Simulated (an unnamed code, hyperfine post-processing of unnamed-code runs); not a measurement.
# Fermi-contact shifts in MnAl2O4

Aim: the shifts that the unpaired electrons of Mn give to the NMR lines of 27Al and 17O in MnAl2O4 at 320 K.

Program: the unnamed code. Level of theory: DFT, PBEsol+U, plane-wave PAW, default files (PAW set soft_2), collinear spin, scalar-relativistic. Results are calculated unless marked as measured.

### Step 1. The structure

It takes space group Fd-3m (No. 227, cubic). Conventional cell: a = 8.187 Å, b = 8.187 Å, c = 8.187 Å, α = 90.00°, β = 90.00°, γ = 90.00°. Mn has 4 O at 2.00 Å nearest. Nearest to Al lie 6 O at 1.92 Å. Nearest to O lie 3 Al at 1.92 Å and 1 Mn at 2.00 Å. Farther neighbours and most contacts between anions are not listed.

The cell is a computed entry of the Materials Project; it need not be the form that is stable at ambient conditions. The atoms were relaxed beforehand at this level of theory at fixed cell, with all moments parallel.

### Step 2. The ferromagnetic state

With all Mn moments parallel, the spin density at each nucleus is that of the fully magnetised paramagnet. A Hubbard U holds the open shell closer to the ion than the plain functional does, which changes how much spin reaches the ligands.

input.yaml

```yaml
crystal:
  lattice:
    - [0.0, 4.0933241557, 4.0933241557]
    - [4.0933241557, 0.0, 4.0933241557]
    - [4.0933241557, 4.0933241557, 0.0]
  atoms:
    - { symbol: Mn, position: [0.0, 0.0, 0.0], spin: 5.0 }
    - { symbol: Mn, position: [0.25, 0.25, 0.25], spin: 5.0 }
    - { symbol: Al, position: [0.625, 0.125, 0.625] }
    - { symbol: Al, position: [0.625, 0.625, 0.625] }
    - { symbol: Al, position: [0.125, 0.625, 0.625] }
    - { symbol: Al, position: [0.625, 0.625, 0.125] }
    - { symbol: O, position: [0.42414306, 0.85861898, 0.85861898] }
    - { symbol: O, position: [0.85861898, 0.85861898, 0.42414306] }
    - { symbol: O, position: [0.39138102, 0.82585694, 0.39138102] }
    - { symbol: O, position: [0.85861898, 0.85861898, 0.85861898] }
    - { symbol: O, position: [0.39138102, 0.39138102, 0.82585694] }
    - { symbol: O, position: [0.82585694, 0.39138102, 0.39138102] }
    - { symbol: O, position: [0.85861898, 0.42414306, 0.85861898] }
    - { symbol: O, position: [0.39138102, 0.39138102, 0.39138102] }
magnetization:
  spin_polarized: true
kpoints:
  mp_grid: { grid: [5, 5, 5] }
scf:
  lower_state_search: "off"
  occupations: { method: fermi_dirac, width: 0.02 }
hamiltonian:
  xc: pbesol
  hubbard: [{ species: Mn, l: d, u_eff: 3.9 }]
output:
  efg:
    contact_densities: true
    quadrupole_moments_barn: { Mn: 0.33, Al: 0.1466, O: -0.02558 }
  forces: false
  write_density: true
  write_potential: true
  elf: true
  volumetric_format: npy
```

On the command line:

```console
$ dft run input.yaml --threads 4 --pin off --max-ram 8192MiB --backend cpu --events-out ev --progress --plain --runs-dir out
```

Numbers of over 12 decimals in the logs are rounded to 6 here.

Output:

```text
[a pick of lines, long numbers rounded; other set-up, energy and force rows are left out]
Functional definition: PBEsol
Crystal: 14 atoms, lattice volume = 137.170 Å³
Basis set: ecut = 420 eV, 2733 PW (Γ)
Symmetry: 48 space group operations
Magnetic group: BNS 227.128 (UNI 1630), of the structure as read, at distance tolerance 5.2e-5 Å
k-points: 10 of 125
Functional: x = pbesol(κ = 0.804, μ = 0.123457), c = pbesol(β = 0.046)
SCF iter   1: F=—  HF=-14348.599435 eV  |F-HF|=—  |Δ(HF+E_count)|=         —  Δρ=1.09e-1 (↑8.69e-2 ↓1.09e-1)  dr2=5.59e1  dr2_m=7.48e-1  M=10.000 μB ∫|m|=10.000 μB  β_m=0.30  ethr=3.10e-3  ⟨swp⟩=6.8  Hψ=5278  notcnv=0  defer=16
preconditioner: auto → Resta (q_TF=auto, 2.543 Å⁻¹)  ε∞=4.5  [insulator: Δε(μ)=0.751 eV  Ē_g=14.531 eV  σ=0.020 eV  W_gap=1.00  n_scr=26 (ndim 8)  ℏωp=27.3 eV  f_vac=0.000  D(μ)=0.00/eV (n_scr^D=0)  ε∞_Penn≈4.5]
SCF iter   2: F=—  HF=-14338.848142 eV  |F-HF|=—  |Δ(HF+E_count)|=    9.75e0  Δρ=3.29e-2 (↑3.29e-2 ↓3.01e-2)  dr2=6.91e0  dr2_m=3.33e-2  M=10.000 μB ∫|m|=10.000 μB  β_m=0.30  ethr=3.10e-3  ⟨swp⟩=3.6  Hψ=2842  notcnv=0  defer=211
SCF iter   3: F=—  HF=-14337.218247 eV  |F-HF|=—  |Δ(HF+E_count)|=    1.63e0  Δρ=1.77e-2 (↑1.70e-2 ↓1.77e-2)  dr2=1.86e0  dr2_m=1.55e-2  M=10.000 μB ∫|m|=10.002 μB  β_m=0.30  ethr=3.10e-3  ⟨swp⟩=2.9  Hψ=2047  notcnv=0  defer=211
SCF iter   4: F=—  HF=-14336.949313 eV  |F-HF|=—  |Δ(HF+E_count)|=   2.69e-1  Δρ=1.35e-2 (↑1.29e-2 ↓1.35e-2)  dr2=9.33e-1  dr2_m=1.10e-2  M=10.000 μB ∫|m|=10.005 μB  β_m=0.65  ethr=2.06e-3  ⟨swp⟩=2.1  Hψ=1511  notcnv=0  defer=210
SCF iter   5: F=—  HF=-14336.802510 eV  |F-HF|=—  |Δ(HF+E_count)|=   1.47e-1  Δρ=2.40e-3 (↑2.15e-3 ↓2.40e-3)  dr2=2.24e-2  dr2_m=8.14e-4  M=10.000 μB ∫|m|=10.017 μB  β_m=0.73  ethr=1.04e-3  ⟨swp⟩=3.1  Hψ=2064  notcnv=0  defer=206
SCF iter   6: F=—  HF=-14336.808657 eV  |F-HF|=—  |Δ(HF+E_count)|=   6.15e-3  Δρ=1.64e-3 (↑1.64e-3 ↓8.78e-4)  dr2=4.67e-3  dr2_m=3.04e-4  M=10.000 μB ∫|m|=10.021 μB  β_m=0.76  ethr=2.49e-5  ⟨swp⟩=2.5  Hψ=2207  notcnv=0  defer=206
SCF iter   7: F=—  HF=-14336.808568 eV  |F-HF|=—  |Δ(HF+E_count)|=   8.90e-5  Δρ=4.23e-4 (↑4.23e-4 ↓1.54e-4)  dr2=2.18e-4  dr2_m=4.27e-5  M=10.000 μB ∫|m|=10.022 μB  β_m=0.85  ethr=5.18e-6  ⟨swp⟩=2.5  Hψ=2194  notcnv=0  defer=206
SCF iter   8: F=—  HF=-14336.808653 eV  |F-HF|=—  |Δ(HF+E_count)|=   8.45e-5  Δρ=1.44e-4 (↑9.62e-5 ↓1.44e-4)  dr2=6.34e-5  dr2_m=1.31e-6  M=10.000 μB ∫|m|=10.022 μB  β_m=0.80  ethr=2.42e-7  ⟨swp⟩=2.0  Hψ=2070  notcnv=0  defer=206
SCF iter   9: F=—  HF=-14336.808654 eV  |F-HF|=—  |Δ(HF+E_count)|=   1.31e-6  Δρ=2.91e-5 (↑2.91e-5 ↓2.86e-5)  dr2=3.82e-6  dr2_m=1.04e-7  M=10.000 μB ∫|m|=10.022 μB  β_m=0.83  ethr=7.05e-8  ⟨swp⟩=2.1  Hψ=1884  notcnv=0  defer=206
SCF iter  10: F=—  HF=-14336.808655 eV  |F-HF|=—  |Δ(HF+E_count)|=   8.01e-7  Δρ=1.55e-5 (↑1.55e-5 ↓6.44e-6)  dr2=3.79e-7  dr2_m=7.18e-8  M=10.000 μB ∫|m|=10.022 μB  β_m=0.91  ethr=4.25e-9  ⟨swp⟩=2.0  Hψ=1685  notcnv=0  defer=206
SCF iter  11: F=-14336.808655 eV  HF=-14336.808655 eV  |F-HF|=2.11e-10  |Δ(HF+E_count)|=   5.09e-8  Δρ=1.77e-6 (↑1.77e-6 ↓1.36e-6)  dr2=1.21e-8  dr2_m=9.48e-10  M=10.000 μB ∫|m|=10.022 μB  ethr=1.11e-10  ⟨swp⟩=11.1  Hψ=5434  notcnv=0
SCF 1 converged in 11 iterations: F = -14336.808655 eV  dr2 = 1.21e-8
SCF converged after 11 iterations
Magnetization: 10.0000 μB (50.0000 up, 40.0000 down)
Absolute magnetization: 10.0241 μB (∫|ρ↑−ρ↓|, with the PAW one-centre terms)
Per-site moments (μB) at R_I (Å): [(3.970871, 0.826955), (3.970871, 0.826955), (0.00568005, 0.792799), (0.00568005, 0.792799), (0.00568005, 0.792799), (0.00568005, 0.792799), (0.033560, 0.792799), (0.033560, 0.792799), (0.033560, 0.792799), (0.033560, 0.792799), (0.033560, 0.792799), (0.033560, 0.792799), (0.033560, 0.792799), (0.033560, 0.792799)]
Free energy (F): -14336.808655 eV
Fermi energy:    10.475444 eV
--- PAW observables at the nuclei: V_zz in 10²¹ V/m², potentials from the cell's mean, atoms counted from 1 ---
  atom   1  Mn V_zz =    -0.000000   η = 0.0000   by run symmetry: forbidden   C_q = -0.0000 MHz
            electrostatic potential = -3030.231152 V   contact ρ = 87579.104304 e/Å³   contact ρ_s (e/Å³): all electrons -3.958739, valence +5.763913
  atom   2  Mn V_zz =    -0.000000   η = 0.0000   by run symmetry: forbidden   C_q = -0.0000 MHz
            electrostatic potential = -3030.231152 V   contact ρ = 87579.104304 e/Å³   contact ρ_s (e/Å³): all electrons -3.958739, valence +5.763913
  atom   3  Al V_zz =    -1.214147   η = 0.0000   by run symmetry: allowed   C_q = -4.3039 MHz
            electrostatic potential = -1231.129341 V   contact ρ = 10037.052948 e/Å³   contact ρ_s (e/Å³): all electrons +0.280019, valence +0.284520
  atom   4  Al V_zz =    -1.214147   η = 0.0000   by run symmetry: allowed   C_q = -4.3039 MHz
            electrostatic potential = -1231.129341 V   contact ρ = 10037.052948 e/Å³   contact ρ_s (e/Å³): all electrons +0.280019, valence +0.284520
  atom   5  Al V_zz =    -1.214147   η = 0.0000   by run symmetry: allowed   C_q = -4.3039 MHz
            electrostatic potential = -1231.129341 V   contact ρ = 10037.052948 e/Å³   contact ρ_s (e/Å³): all electrons +0.280019, valence +0.284520
  atom   6  Al V_zz =    -1.214147   η = 0.0000   by run symmetry: allowed   C_q = -4.3039 MHz
            electrostatic potential = -1231.129341 V   contact ρ = 10037.052948 e/Å³   contact ρ_s (e/Å³): all electrons +0.280019, valence +0.284520
  atom   7  O  V_zz =    -0.915660   η = 0.0000   by run symmetry: allowed   C_q = +0.5664 MHz
            electrostatic potential = -624.480868 V   contact ρ = 2141.369449 e/Å³   contact ρ_s (e/Å³): all electrons +0.243740, valence +0.298244
  atom   8  O  V_zz =    -0.915660   η = 0.0000   by run symmetry: allowed   C_q = +0.5664 MHz
            electrostatic potential = -624.480868 V   contact ρ = 2141.369449 e/Å³   contact ρ_s (e/Å³): all electrons +0.243740, valence +0.298244
  atom   9  O  V_zz =    -0.915660   η = 0.0000   by run symmetry: allowed   C_q = +0.5664 MHz
            electrostatic potential = -624.480868 V   contact ρ = 2141.369449 e/Å³   contact ρ_s (e/Å³): all electrons +0.243740, valence +0.298244
  atom  10  O  V_zz =    -0.915660   η = 0.0000   by run symmetry: allowed   C_q = +0.5664 MHz
            electrostatic potential = -624.480868 V   contact ρ = 2141.369449 e/Å³   contact ρ_s (e/Å³): all electrons +0.243740, valence +0.298244
  atom  11  O  V_zz =    -0.915660   η = 0.0000   by run symmetry: allowed   C_q = +0.5664 MHz
            electrostatic potential = -624.480868 V   contact ρ = 2141.369449 e/Å³   contact ρ_s (e/Å³): all electrons +0.243740, valence +0.298244
  atom  12  O  V_zz =    -0.915660   η = 0.0000   by run symmetry: allowed   C_q = +0.5664 MHz
            electrostatic potential = -624.480868 V   contact ρ = 2141.369449 e/Å³   contact ρ_s (e/Å³): all electrons +0.243740, valence +0.298244
  atom  13  O  V_zz =    -0.915660   η = 0.0000   by run symmetry: allowed   C_q = +0.5664 MHz
            electrostatic potential = -624.480868 V   contact ρ = 2141.369449 e/Å³   contact ρ_s (e/Å³): all electrons +0.243740, valence +0.298244
  atom  14  O  V_zz =    -0.915660   η = 0.0000   by run symmetry: allowed   C_q = +0.5664 MHz
            electrostatic potential = -624.480868 V   contact ρ = 2141.369449 e/Å³   contact ρ_s (e/Å³): all electrons +0.243740, valence +0.298244
--- Band table (eV; the first three rows and the last of 20) ---
  k-point 0 ↑: bands = ["-70.6907", "-70.6901", "-39.5884", "-39.5884", "-39.5884", "-39.5847", "-39.5847", "-39.5847", "-10.9398", "-9.5243", "-8.8951", "-8.8951", "-8.8951", "-8.5537", "-8.5537", "-8.5537", "1.8104", "1.8570", "1.8570", "1.8570", "2.1904", "2.1904", "2.5702", "4.4646", "4.4646", "4.4646", "4.5515", "4.5515", "4.5515", "5.2165", "5.2165", "5.9274", "5.9274", "5.9274", "5.9448", "5.9448", "5.9448", " [...]
  k-point 1 ↑: bands = ["-70.6906", "-70.6901", "-39.5885", "-39.5885", "-39.5883", "-39.5849", "-39.5846", "-39.5846", "-10.8402", "-9.6297", "-8.9786", "-8.8694", "-8.8694", "-8.5892", "-8.5892", "-8.5136", "1.9480", "1.9480", "1.9624", "2.0540", "2.4034", "2.4034", "2.5527", "4.3909", "4.3909", "4.4500", "4.5268", "4.5268", "4.7784", "5.1485", "5.1485", "5.5868", "5.5868", "5.6096", "5.9337", "5.9337", "5.9974", " [...]
  k-point 2 ↑: bands = ["-70.6906", "-70.6903", "-39.5887", "-39.5887", "-39.5881", "-39.5850", "-39.5845", "-39.5845", "-10.6103", "-9.8908", "-9.0535", "-8.8036", "-8.8036", "-8.6707", "-8.6707", "-8.4856", "2.1266", "2.1266", "2.2469", "2.4294", "2.7298", "2.8624", "2.8624", "3.8008", "4.2903", "4.2903", "4.3662", "4.3662", "4.9439", "4.9439", "4.9465", "5.1133", "5.1133", "5.7700", "5.7700", "5.9932", "6.1592", " [...]
  k-point 9 ↓: bands = ["-65.8013", "-65.8011", "-34.7927", "-34.7925", "-34.7903", "-34.7889", "-34.7867", "-34.7865", "-10.2916", "-9.9502", "-9.0120", "-8.8745", "-8.5979", "-8.5632", "-8.4236", "-8.4126", "2.7071", "2.8109", "2.9980", "3.1065", "3.3373", "3.5992", "3.6765", "3.9329", "4.3338", "4.4940", "4.5855", "4.7868", "5.7518", "5.9903", "6.0524", "6.2181", "6.3190", "6.3951", "6.4702", "6.5332", "6.6770", " [...]
Occupation matrices written to <dir>
```

The job ended after 5.9 s (4 threads of Arm Neoverse V1, shared host; peak memory 0.78 GiB).

The cell holds 10.00 μB on 2 Mn, so S = 2.50. The contact field is B = (2μ₀/3) μB ρ_s, 7.769 T for 1 e/Å³, and A_iso = γB/(2πS) sums over all ions. The valence part leaves out the polarisation of the shells that the files keep in the core (H has none; for Li and Na most or all inner electrons count as valence):

```csv
site,atom,atoms in cell,links to Mn,field (T),valence part (T),A_iso (MHz)
Al,3,4,6 Mn through links of 120° (6),2.18,2.21,9.66
O,7,8,bonded to 1 Mn at 2.00 Å,1.89,2.32,-4.37
```

Spin density in the ac plane at fractional y = 0.391, with atoms of O within 0.2 Å of it.

Ten even steps from '_' (-0.01 e/Å³) to '@' (0.81 e/Å³), each cell a mean:
```
________________________________
________________________________
________________________________
________________________________
________________________________
________________________________
________________________________
________________________________
________________________________
__....__________________________
__::--::________________________
__::**##--______________________
__::**@@##::____________________
__..--****--..__________________
____..::::::..__________________
________________________________
```
Columns run along a (5.8 Å), rows up along c (5.8 Å). Atoms in or near the plane, at fractional coordinates: O at (0.39, 0.83), O at (0.83, 0.39), O at (0.86, 0.86), O at (0.39, 0.39).

### Step 3. One ion reversed at a time

Above the ordering point the moments are not free: their couplings set the Weiss constant, which scales every shift. Reversing one ion measures these couplings, and shows at once how much of each shift that ion sends.

Changes to input.yaml since step 2:

```diff
@@ -6,4 +6,4 @@
   atoms:
-    - { symbol: Mn, position: [0.0, 0.0, 0.0], spin: 5.0 }
-    - { symbol: Mn, position: [0.25, 0.25, 0.25], spin: 5.0 }
+    - { symbol: Mn, position: [0.0, 0.0, 0.0], spin: -4.0 }
+    - { symbol: Mn, position: [0.25, 0.25, 0.25], spin: 4.0 }
     - { symbol: Al, position: [0.625, 0.125, 0.625] }
@@ -35,5 +35 @@
   forces: false
-  write_density: true
-  write_potential: true
-  elf: true
-  volumetric_format: npy
```

Output:

```text
[a pick of lines, long numbers rounded; other set-up, energy and force rows are left out]
[...]
atom   1  Mn V_zz =    +0.000000   η = 0.0000   by run symmetry: forbidden   C_q = +0.0000 MHz
[...]
atom   2  Mn V_zz =    +0.000000   η = 0.0000   by run symmetry: forbidden   C_q = +0.0000 MHz
[...]
atom   3  Al V_zz =    -1.201447   η = 0.0000   by run symmetry: allowed   C_q = -4.2589 MHz
[...]
atom   4  Al V_zz =    -1.201447   η = 0.0000   by run symmetry: allowed   C_q = -4.2589 MHz
[...]
atom   5  Al V_zz =    -1.201447   η = 0.0000   by run symmetry: allowed   C_q = -4.2589 MHz
[...]
atom   6  Al V_zz =    -1.201447   η = 0.0000   by run symmetry: allowed   C_q = -4.2589 MHz
[...]
atom   7  O  V_zz =    -0.842324   η = 0.0000   by run symmetry: allowed   C_q = +0.5210 MHz
[...]
atom   8  O  V_zz =    -0.842324   η = 0.0000   by run symmetry: allowed   C_q = +0.5210 MHz
[...]
atom   9  O  V_zz =    -0.842327   η = 0.0000   by run symmetry: allowed   C_q = +0.5210 MHz
[...]
atom  10  O  V_zz =    -0.842324   η = 0.0000   by run symmetry: allowed   C_q = +0.5210 MHz
[...]
atom  11  O  V_zz =    -0.842327   η = 0.0000   by run symmetry: allowed   C_q = +0.5210 MHz
[...]
atom  12  O  V_zz =    -0.842327   η = 0.0000   by run symmetry: allowed   C_q = +0.5210 MHz
[...]
atom  13  O  V_zz =    -0.842324   η = 0.0000   by run symmetry: allowed   C_q = +0.5210 MHz
[...]
atom  14  O  V_zz =    -0.842327   η = 0.0000   by run symmetry: allowed   C_q = +0.5210 MHz
[...]
Occupation matrices written to <dir>
```

It took 7.1 s on 4 threads; peak memory 0.69 GiB.

The parallel state has -14336.8087 eV at zero smearing. Each flip reverses one ion with all its periodic images. It gives an energy and, by half the change of the contact field, the share of that set of ions in each shift at 320 K (ppm; atoms of one site can get unlike shares):

```csv
atom reversed,energy (eV),change (meV),Al,O
Mn1,-14336.8597,-51.0,5330,330 / 8940
```

In mean-field theory Θ = ΔE (S + 1) / (6 S k_B): Θ = -138 K. Couplings between an ion and its own images are missing, but in this cell they lie beyond the nearest magnetic neighbours. Θ = 0 is used for the shifts.

### Step 4. The ladder of functionals

Spin transfer to the ligands hangs on how far the functional delocalises the open shell, so other levels show how much the fields depend on it.

Contact fields (T) with all moments parallel; times on 4 threads of Arm Neoverse V1, shared host. HSE06 ran on a 3×3×3 mesh, against 5×5×5 for the first row.

```csv
level,moment (μB),time,Al,O
PBEsol +U Mn 3.9 eV,10.00,5.9 s,2.18,1.89
LDA +U Mn 3.9 eV,10.00,4.8 s,2.16,1.61
PBEsol +U Mn 5 eV,10.00,4.9 s,2.07,1.71
HSE06,10.00,21 s,1.78,2.57
```

### Step 5. Shifts at temperature

The shift is δ = B · g μB (S + 1) / (3 k_B (T − Θ)) with g = 2; at 320 K and Θ = 0 K one tesla gives 4898 ppm. The anisotropy is a sum over point dipoles on the Mn ions, scaled alike; on atoms bound to Mn, spin in their own p shell adds an anisotropy that this leaves out.

```csv
site,nucleus,δ_iso (ppm),with the calculated Θ,reduced anisotropy (ppm),asymmetry
Al,27Al,10700,7440,-2230,0.00
O,17O,9280,6480,4640,0.00
```

The reduced anisotropy is δ_zz − δ_iso, with zz the principal value farthest from δ_iso. The Weiss constant adds its own doubt: exchange couplings from semilocal functionals with a U can miss even their sign, and a Θ lower by 100 K would lower every shift by 24 %.

### Step 6. Summary of results

| Property | Result |
| --- | --- |
| spin of Mn | 2.50 |
| Weiss constant, mean field (rough, not used) | -138 K |
| 27Al contact shift at 320 K, Θ = 0 K | 10700 ppm |
| 17O contact shift at 320 K, Θ = 0 K | 9280 ppm |

At 320 K the Mn moments shift 27Al on Al by 10700 ppm and 17O on O by 9280 ppm, scaled with a pure Curie law. No measured Weiss constant is at hand, and the one from single flips is too rough to scale with, so the shifts are given for a pure Curie law; each 30 K of Θ would move them by about 9 %. The calculated Θ of -138 K would multiply them by 0.70. Over the levels shown that keep the moment, the field at Al runs from 1.78 T (HSE06) to 2.18 T (PBEsol +U Mn 3.9 eV). 2 further runs of this session (trial settings, or flips that did not finish) are not shown. All this holds only well above the ordering temperature and the strongest exchange, neither of which is computed. The orbital (chemical) shift and the pseudocontact shift from g anisotropy are not included. For anions bound to the magnetic ion the point-dipole anisotropy lacks the spin in their own p orbitals, and their lines are broad and relax fast. The dipole sum is for a spherical crystallite; bulk susceptibility, which broadens real lines, and quadrupolar couplings are left out.

[Logs are printed without paths, hosts, clocks, repeated set-up lines and the standing remarks that a program may print on its own settings, such as how far it seeks lower states.]

[Hosts, paths, dates, database ids (printed as entryN), source tags and the programs' standing remarks are cut or masked in the printed files.]
